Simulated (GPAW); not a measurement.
# Cu3N: what the settings do to the optical spectrum

Settings are changed, step by step, from a base run on Cu3N. The cell comes from an older database entry, whose edges can differ from later determinations, mostly by under a per cent.

Program: GPAW 26.7.0. Level of theory: DFT, LDA, plane-wave PAW (GPAW data sets), scalar-relativistic, RPA, optical limit. Results are calculated unless marked as measured.

The database entry behind the starting cell differs from later determinations by our own check (0.1 to 0.3 % short, probably kX units), so it need not match the best structure at ambient conditions.

## (1) Starting point

The structure is cubic, space group Pm-3m (No. 221). The conventional cell has a = 3.807 Å, b = 3.807 Å, c = 3.807 Å, α = 90.00°, β = 90.00°, γ = 90.00°. Nearest to Cu lie 2 N at 1.90 Å. Nearest to N lie 6 Cu at 1.90 Å. Farther neighbours and most contacts between anions are not listed.

As a file:

```cif
data_structure
_symmetry_space_group_name_H-M 'P 1'
_symmetry_Int_Tables_number 1
_cell_length_a 3.8070
_cell_length_b 3.8070
_cell_length_c 3.8070
_cell_angle_alpha 90.000
_cell_angle_beta 90.000
_cell_angle_gamma 90.000
_cell_volume 55.18
loop_
_atom_site_label
_atom_site_type_symbol
_atom_site_fract_x
_atom_site_fract_y
_atom_site_fract_z
_atom_site_occupancy
Cu1 Cu 0.00000 0.00000 0.50000 1
Cu2 Cu 0.00000 0.50000 0.00000 1
Cu3 Cu 0.50000 0.00000 0.00000 1
N4 N 0.00000 0.00000 0.00000 1
```

## (2) Ground state

First the ground state: is it a metal or has it a gap?

This step: DFT, LDA, plane-wave PAW (GPAW data sets), scalar-relativistic, ground state (GPAW 26.7.0).

gs.py

```python
from ase import Atoms
from ase.dft.bandgap import bandgap
from gpaw import GPAW, PW, FermiDirac

atoms = Atoms(['Cu', 'Cu', 'Cu', 'N'],
              cell=[[3.807000000000, 0.000000000000, 0.000000000000],
                    [0.000000000000, 3.807000000000, 0.000000000000],
                    [0.000000000000, 0.000000000000, 3.807000000000]],
              scaled_positions=[[0.000000000000, 0.000000000000, 0.500000000000],
                                [0.000000000000, 0.500000000000, 0.000000000000],
                                [0.500000000000, 0.000000000000, 0.000000000000],
                                [0.000000000000, 0.000000000000, 0.000000000000]],
              pbc=[True, True, True])
atoms.calc = GPAW(mode=PW(400), xc='LDA', kpts={'size': (6, 6, 6), 'gamma': True},
                  occupations=FermiDirac(0.05), maxiter=150, txt='gs.txt')
print('energy (eV)', atoms.get_potential_energy())
print('Fermi level (eV)', atoms.calc.get_fermi_level())
print('valence electrons', atoms.calc.get_number_of_electrons())
print('gap (eV)', bandgap(atoms.calc, output=None)[0])
print('direct gap (eV)', bandgap(atoms.calc, direct=True, output=None)[0])
atoms.calc.write('gs.gpw')
```

Launch:

```console
$ OMP_NUM_THREADS=1 python gs.py
```

Numbers of over 12 decimals in the logs are rounded to 6 here.

Log:

```text
__  _  _
 | _ |_)|_||  |
 |__||  | ||/\| - 26.7.0

Versions:
  Python: 3.12.14
  ASE:    3.29.0
  Numpy:  2.5.5
  Scipy:  1.18.1
  Libxc:  7.0.0

Input parameters:
  mode=PW(ecut=400.0),
  kpts=MonkhorstPack(size=(6, 6, 6), gamma=True),
  maxiter=150,
  occupations=Occupations(name='fermi-dirac', width=0.05, fixmagmom=False),
  xc=XC(name='LDA')

Diagonalizing LCAO Hamiltonian
Converting LCAO to pw mode
   .--------.
[...]
|         25 |        17.328 |     0.000 |
|         26 |        17.328 |     0.000 |

Gap: 0.163 eV
Transition (v -> c):
  (s=0, k=19, n=18, [0.50, 0.50, 0.50]) -> (s=0, k=16, n=19, [0.50, 0.50, 0.00])
Direct/indirect transitions are different
Direct gap: 0.701 eV
Transition at: (s=0, k=18, n=18, [0.50, 0.50, 0.33])

--- standard output ---
energy (eV) -19.549838
Fermi level (eV) 5.248225
valence electrons 38.0
gap (eV) 0.162534
direct gap (eV) 0.701473
[key lines of the parts left out:]
Converged in 10 steps
Free energy:     -19.550788
dipole moment: (-26.092534, -26.092534, -26.092534)  # |e|*Ang
```

The job ended after 19 s (1 thread of Arm Neoverse N1, shared host; peak memory 0.14 GiB).

This step gave:

| Property | Result |
| --- | --- |
| energy | -19.55 eV |
| Fermi energy | 5.248 eV |
| gap on the k-mesh | 0.1625 eV |
| direct gap on the mesh | 0.7015 eV |
| electrons | 38 |

There is a gap, 0.16 eV on this mesh (points off the mesh can give less), so no carriers' term is needed.

## (3) Bands for the response

At the fixed density, many empty bands are solved on the mesh of the response, since the spectrum sums over them.

This step: DFT, LDA, plane-wave PAW (GPAW data sets), scalar-relativistic, bands at fixed density (GPAW 26.7.0).

nscf.py

```python
from ase.dft.bandgap import bandgap
from gpaw import GPAW, FermiDirac

calc = GPAW('gs.gpw').fixed_density(kpts={'size': (8, 8, 8), 'gamma': True}, nbands=53, convergence={'bands': 47},
                                    occupations=FermiDirac(0.001), txt='nscf.txt')
print('gap (eV)', bandgap(calc, output=None)[0])
print('direct gap (eV)', bandgap(calc, direct=True, output=None)[0])
print('top band over the Fermi level (eV)', min(calc.get_eigenvalues(kpt=k)[46] for k in range(len(calc.get_ibz_k_points()))) - calc.get_fermi_level())
calc.write('full.gpw', mode='all')
```

Launch:

```console
$ OMP_NUM_THREADS=1 python nscf.py
```

Log:

```text
Diagonalizing LCAO Hamiltonian
Converting LCAO to pw mode
convergence criteria:
- Maximum integral of absolute [eigenst]ate change: 4e-08 eV^2 / valence electron
maximum number of iterations: 150

SCF iterations
|iter     |      energy | eigst |  dens |
|iter:   1||             | +3.05 |       |
|iter:   2||             | +1.84 |       |
|iter:   3||             | +0.81 |       |
[...]
|iter:  11||             | -6.26 |       |
|iter:  12||             | -6.91 |       |
|iter:  13||             | -7.45c|       |
SCF steps: 13
  __  _  _
 | _ |_)|_||  |
 |__||  | ||/\| - 26.7.0

Versions:
  Python: 3.12.14
  ASE:    3.29.0
  Numpy:  2.5.5
  Scipy:  1.18.1
  Libxc:  7.0.0

Input parameters:
  mode=PW(ecut=400.0),
  convergence={'bands': 47},
  gpts=array([18, 18, 18]),
  kpts=MonkhorstPack(size=(8, 8, 8), gamma=True),
  maxiter=150,
  nbands=53,
  occupations=Occupations(name='fermi-dirac', width=0.001, fixmagmom=False),
  parallel={},
  xc=XC(name='LDA')

--- standard output ---
gap (eV) 0.162534
direct gap (eV) 0.687869
top band over the Fermi level (eV) 26.840771
```

Elapsed: 71 s, on 1 thread; peak memory 0.18 GiB.

Read-outs, printed or worked out from the files:

```
direct gap on the mesh : 0.6879 eV
```

## (4) Dielectric function, RPA

Transitions between filled and empty bands, summed over the zone, give the optical response, so mesh, band count and broadening shape it.

The induced potential is part of this response.

This step: DFT, LDA, plane-wave PAW (GPAW data sets), scalar-relativistic, RPA, optical limit (GPAW 26.7.0).

df.py

```python
from gpaw.response.df import DielectricFunction

df = DielectricFunction('full.gpw', frequencies={'type': 'nonlinear', 'domega0': 0.03, 'omega2': 8},
                        ecut=50,
                        eta=0.15,
                        nbands=47,
                        txt='df.txt')
for direction in ['x']:
    df.get_dielectric_function(xc='RPA', direction=direction, filename=f'df_{direction}.csv')
```

Launch:

```console
$ OMP_NUM_THREADS=1 python df.py
```

Log:

```text
Using integrator: PointIntegrator
NonLinearFrequencyDescriptor(from 0.000 to 51.823 eV, 470 points)
Nonperiodic BCs:  [False False False]
Using integrator: PointIntegrator
NonLinearFrequencyDescriptor(from 0.000 to 51.823 eV, 470 points)
Nonperiodic BCs:  [False False False]

Calculating chi0 body with:
    Ground state adapter containing:
    Number of spins: 1
    Number of kpoints: 512
    Number of irreducible kpoints: 35
    Number of completely occupied states: 19
    Number of partially occupied states: 19

    Linear response parametrization:
    q_c: [0.0, 0.0, 0.0]
[...]
Calculating chi0 optical extensions with:
    Ground state adapter containing:
    Number of spins: 1
    Number of kpoints: 512
    Number of irreducible kpoints: 35
    Number of completely occupied states: 19
    Number of partially occupied states: 19

    Linear response parametrization:
    Number of frequency points: 470
    Planewave cutoff: 50.0
    Number of bands: 47
    Number of planewaves: 33
    Broadening (eta): 0.15
Integrating chi0 head and wings.

Symmetries of q_c:
    Direct symmetries (Uq -> q): 48
    Indirect symmetries (TUq -> q): 0
In total 48 allowed symmetries.

35 groups of equivalent kpoints. 93.1640625% reduction.

Integral kind: spectral function wings
```

Wall time 14 s (1 thread); peak memory 0.23 GiB.

Numbers from this step:

| Quantity | Value |
| --- | --- |
| electronic dielectric constant ε∞, mean over x, y and z (by symmetry where fewer were run) | 16.89 |
| centre of weight of the strongest loss peak in the window | 15.80 eV |

The Im ε, E ∥ x has structure finer than the step of the table below, so its rows give means over 1 eV, whole bins alone (the curve runs from 0 to 26.8 eV). Peaks (eV: height): 1.3: 21.0, 2.6: 11.4, 3.7: 10.2.

Sum at mesh points, not converged in k; values under the direct gap are tails of Lorentzian lines. Table of Im ε, E ∥ x by photon energy; means over each step:

photon energy (eV), Im ε, E ∥ x and a bar:
```
        1       11.3 ##############################
        2        8.2 #####################
        3        7.9 #####################
        4        6.7 ##################
        5        4.6 ############
        6        4.4 ###########
        7        3.7 #########
        8        3.0 #######
        9        2.9 #######
       10        2.5 ######
       11        1.6 ###
       12        1.3 ###
       13        1.2 ##
       14        0.9 #
       15        0.7 #
       16        0.6 #
       17        0.4 
       18        0.5 
       19        0.4 
       20        0.5 
       21        0.6 #
       22        0.6 #
       23        0.6 #
       24        0.5 
       25        0.4 
       26        0.4
```

## (5) Broadening, 0.02 eV

The broadening is typed; it stands in for lifetimes and for the finite mesh, and it sets peak heights.

Edit df.py of step 4 so:

```diff
@@ -4,3 +4,3 @@
                         ecut=50,
-                        eta=0.15,
+                        eta=0.02,
                         nbands=47,
```

Launch:

```console
$ OMP_NUM_THREADS=1 python df.py
```

Log:

```text
Using integrator: PointIntegrator
NonLinearFrequencyDescriptor(from 0.000 to 51.823 eV, 470 points)
Nonperiodic BCs:  [False False False]
Using integrator: PointIntegrator
NonLinearFrequencyDescriptor(from 0.000 to 51.823 eV, 470 points)
Nonperiodic BCs:  [False False False]

Calculating chi0 body with:
    Ground state adapter containing:
    Number of spins: 1
    Number of kpoints: 512
    Number of irreducible kpoints: 35
    Number of completely occupied states: 19
    Number of partially occupied states: 19

    Linear response parametrization:
    q_c: [0.0, 0.0, 0.0]
[...]
Calculating chi0 optical extensions with:
    Ground state adapter containing:
    Number of spins: 1
    Number of kpoints: 512
    Number of irreducible kpoints: 35
    Number of completely occupied states: 19
    Number of partially occupied states: 19

    Linear response parametrization:
    Number of frequency points: 470
    Planewave cutoff: 50.0
    Number of bands: 47
    Number of planewaves: 33
    Broadening (eta): 0.02
Integrating chi0 head and wings.

Symmetries of q_c:
    Direct symmetries (Uq -> q): 48
    Indirect symmetries (TUq -> q): 0
In total 48 allowed symmetries.

35 groups of equivalent kpoints. 93.1640625% reduction.

Integral kind: spectral function wings
```

It took 14 s on 1 thread; peak memory 0.24 GiB.

This step gave:

- electronic dielectric constant ε∞, mean over x, y and z (by symmetry where fewer were run): 17.09
- centre of weight of the strongest loss peak in the window: 16.10 eV

The Im ε has structure finer than the step of the table below, so its rows give means over 1 eV, whole bins alone (the curve runs from 0 to 26.8 eV). Peaks (eV: height): base run 1.3: 21.0, 2.6: 11.4, 3.7: 10.2; broadening, 0.02 eV 0.7: 38.5, 1.3: 43.6, 1.5: 23.6, 2.2: 15.1, 2.3: 15.6, 2.6: 23.0, 3.8: 17.3.

The runs together. Table of Im ε by photon energy; means over each step:

```tsv
photon energy (eV)	base run	broadening, 0.02 eV
1	11.3	14.1
2	8.15	6.83
3	7.87	8.36
4	6.75	7.17
5	4.58	4.69
6	4.43	4.54
7	3.67	3.69
8	3.02	2.97
9	2.90	2.93
10	2.46	2.56
11	1.58	1.51
12	1.28	1.26
13	1.20	1.19
14	0.900	0.893
15	0.718	0.687
16	0.568	0.555
17	0.419	0.395
18	0.453	0.443
19	0.439	0.424
20	0.480	0.468
21	0.558	0.564
22	0.614	0.627
23	0.575	0.576
24	0.519	0.527
25	0.410	0.402
26	0.368	0.362
```

ε∞ goes from 16.9 to 17.1 and the centre of weight of the strongest loss peak goes from 15.8 to 16.1 eV, at about the same cost with the bands' step included (this step alone took 14 s, against 14 s).

## (6) One more variant

In this try the input is made faulty on purpose, to show what that does.

Edit df.py of step 5 so:

```diff
@@ -3,4 +3,4 @@
 df = DielectricFunction('full.gpw', frequencies={'type': 'nonlinear', 'domega0': 0.03, 'omega2': 8},
-                        ecut=50,
-                        eta=0.02,
+                        ecut=1,
+                        eta=0.15,
                         nbands=47,
```

Launch:

```console
$ OMP_NUM_THREADS=1 python df.py
```

Log:

```text
Using integrator: PointIntegrator
NonLinearFrequencyDescriptor(from 0.000 to 51.823 eV, 470 points)
Nonperiodic BCs:  [False False False]
Using integrator: PointIntegrator
NonLinearFrequencyDescriptor(from 0.000 to 51.823 eV, 470 points)
Nonperiodic BCs:  [False False False]

Calculating chi0 body with:
    Ground state adapter containing:
    Number of spins: 1
    Number of kpoints: 512
    Number of irreducible kpoints: 35
    Number of completely occupied states: 19
    Number of partially occupied states: 19

    Linear response parametrization:
    q_c: [0.0, 0.0, 0.0]
    Number of frequency points: 470
    Planewave cutoff: 1.0
    Number of bands: 47
    Number of planewaves: 1
    Broadening (eta): 0.15

Integrating chi0 body.

Symmetries of q_c:
    Direct symmetries (Uq -> q): 48
    Indirect symmetries (TUq -> q): 0
In total 48 allowed symmetries.

35 groups of equivalent kpoints. 93.1640625% reduction.

Integral kind: spectral function

Calculating chi0 optical extensions with:
    Ground state adapter containing:
    Number of spins: 1
    Number of kpoints: 512
    Number of irreducible kpoints: 35
    Number of completely occupied states: 19
    Number of partially occupied states: 19

    Linear response parametrization:
    Number of frequency points: 470
    Planewave cutoff: 1.0
    Number of bands: 47
    Number of planewaves: 1
    Broadening (eta): 0.15
Integrating chi0 head and wings.

Symmetries of q_c:
    Direct symmetries (Uq -> q): 48
    Indirect symmetries (TUq -> q): 0
In total 48 allowed symmetries.

35 groups of equivalent kpoints. 93.1640625% reduction.

Integral kind: spectral function wings
```

Wall time 13 s (1 thread); peak memory 0.22 GiB.

The run finished. A setting was moved off its sound value on purpose, so it serves as a test and not as the result.

The fault put into the input: a local-field cutoff so low that hardly any G vector is left.

The base run's input doesn't have this fault.

ε∞ goes from 16.9 to 17.9 and the centre of weight of the strongest loss peak goes from 15.8 to 16.4 eV, at about the same cost with the bands' step included (this step alone took 13 s, against 14 s).

The Im ε has structure finer than the step of the table below, so its rows give means over 1 eV, whole bins alone (the curve runs from 0 to 26.8 eV). Peaks (eV: height): sound run 1.3: 21.0, 2.6: 11.4, 3.7: 10.2; this run 1.3: 22.2, 2.6: 12.3, 3.7: 10.6.

The runs together. Im ε against photon energy; means over each step:

```tsv
photon energy (eV)	sound run	this run
1	11.3	12.0
2	8.15	8.75
3	7.87	8.39
4	6.75	7.02
5	4.58	4.79
6	4.43	4.54
7	3.67	3.77
8	3.02	3.17
9	2.90	3.19
10	2.46	2.66
11	1.58	1.72
12	1.28	1.56
13	1.20	1.37
14	0.900	1.10
15	0.718	0.853
16	0.568	0.619
17	0.419	0.486
18	0.453	0.528
19	0.439	0.524
20	0.480	0.598
21	0.558	0.634
22	0.614	0.681
23	0.575	0.588
24	0.519	0.534
25	0.410	0.415
26	0.368	0.371
```

## (7) Fewer bands

Transitions reach only as high as the empty bands summed, and the bands left out also lower the static response.

df.py

```python
from gpaw.response.df import DielectricFunction

df = DielectricFunction('full.gpw', frequencies={'type': 'nonlinear', 'domega0': 0.03, 'omega2': 8},
                        ecut=50,
                        eta=0.15,
                        nbands=28,
                        txt='df.txt')
for direction in ['x']:
    df.get_dielectric_function(xc='RPA', direction=direction, filename=f'df_{direction}.csv')
```

Launch:

```console
$ OMP_NUM_THREADS=1 python df.py
```

Log:

```text
Using integrator: PointIntegrator
NonLinearFrequencyDescriptor(from 0.000 to 33.871 eV, 411 points)
Nonperiodic BCs:  [False False False]
Using integrator: PointIntegrator
NonLinearFrequencyDescriptor(from 0.000 to 33.871 eV, 411 points)
Nonperiodic BCs:  [False False False]

Calculating chi0 body with:
    Ground state adapter containing:
    Number of spins: 1
    Number of kpoints: 512
    Number of irreducible kpoints: 35
    Number of completely occupied states: 19
    Number of partially occupied states: 19

    Linear response parametrization:
    q_c: [0.0, 0.0, 0.0]
[...]
Calculating chi0 optical extensions with:
    Ground state adapter containing:
    Number of spins: 1
    Number of kpoints: 512
    Number of irreducible kpoints: 35
    Number of completely occupied states: 19
    Number of partially occupied states: 19

    Linear response parametrization:
    Number of frequency points: 411
    Planewave cutoff: 50.0
    Number of bands: 28
    Number of planewaves: 33
    Broadening (eta): 0.15
Integrating chi0 head and wings.

Symmetries of q_c:
    Direct symmetries (Uq -> q): 48
    Indirect symmetries (TUq -> q): 0
In total 48 allowed symmetries.

35 groups of equivalent kpoints. 93.1640625% reduction.

Integral kind: spectral function wings
```

Run time: 7.9 s. Hardware: 1 thread; peak memory 0.23 GiB.

Read-outs, printed or worked out from the files:

```
electronic dielectric constant ε∞, mean over x, y and z (by symmetry where fewer were run) : 16.75
```

The runs together. Im ε against photon energy; read off at these points:

```tsv
photon energy (eV)	base run	fewer bands
0.0	0	0
0.8	8.74	8.72
1.0	7.58	7.56
1.3	20.9	20.9
2.0	5.95	5.95
2.6	11.3	11.4
3.0	5.63	5.64
3.7	10.1	10.2
4.0	6.13	6.16
5.0	4.55	4.59
6.0	4.61	4.66
7.0	3.87	3.88
8.0	2.80	2.81
9.0	3.08	3.09
10.0	2.37	2.42
11.0	1.49	1.53
12.0	1.28	-
13.0	1.19	-
14.0	0.851	-
15.0	0.741	-
16.0	0.583	-
17.0	0.397	-
18.0	0.450	-
19.0	0.429	-
20.0	0.469	-
21.0	0.548	-
22.0	0.584	-
23.0	0.507	-
24.0	0.529	-
25.0	0.416	-
26.0	0.377	-
```

ε∞ goes from 16.9 to 16.8, at about the same cost with the bands' step included (this step alone took 7.9 s, against 14 s).

## (8) Cost and result

Missteps, static runs and runs along another axis are left out of this table.

Times include the step that made the bands; memory is that of the last step alone.

Times are for 1 thread of Arm Neoverse N1, shared host. The series side by side:

```tsv
no.	run	electronic dielectric constant ε∞, mean over x, y and z (by symmetry where fewer were run)	time	memory (GiB)
1	dielectric function, RPA	16.89	85 s	0.23
2	broadening, 0.02 eV	17.09	85 s	0.24
3	fewer bands	16.75	79 s	0.23
```

## (9) Results

| Item | Value |
| --- | --- |
| electronic dielectric constant ε∞, mean over x, y and z (by symmetry where fewer were run) (RPA) | 16.9 |
| centre of weight of the strongest loss peak in the window, first axis | 15.8 eV |

What this shows: ε∞, missteps apart, moves most in “broadening, 0.02 eV” (+1 %). It changes by under 1 % in “fewer bands”. On the mesh the gap is 0.16 eV and the least direct gap 0.69 eV, so on this mesh the band edges lie at different points. Across the runs of step 8 the electronic dielectric constant ε∞, mean over x, y and z (by symmetry where fewer were run) runs from 16.8 (fewer bands) to 17.1 (broadening, 0.02 eV). Excitons and phonon-assisted transitions are missing; LDA gaps are as a rule too small, which pulls the onset down and ε∞ up. The curves end at 27 eV, about where the summed bands run out. The gap is small and seen on the mesh alone; bands may touch between the points, and no carriers' term was added. In this version of GPAW the matrix elements of the optical limit are incomplete, which can lower ε − 1 by up to a tenth where first-row anions or d states rule, and shift it by more in d metals. In the base run the sum runs over mesh points 0.21 Å⁻¹ apart with no interpolation, so peaks are partly noise of the mesh; over so small a direct gap single mesh points weigh heavily, so ε∞, n and their changes from run to run can be far off.

[Machine, clock and banner lines and Python warnings are left out of the logs.]

[Logs are printed without paths, hosts, clocks, repeated set-up lines and the standing remarks that a program may print on its own settings, such as how far it seeks lower states.]

[Hosts, paths, dates, database ids (printed as entryN), source tags and the programs' standing remarks are cut or masked in the printed files.]
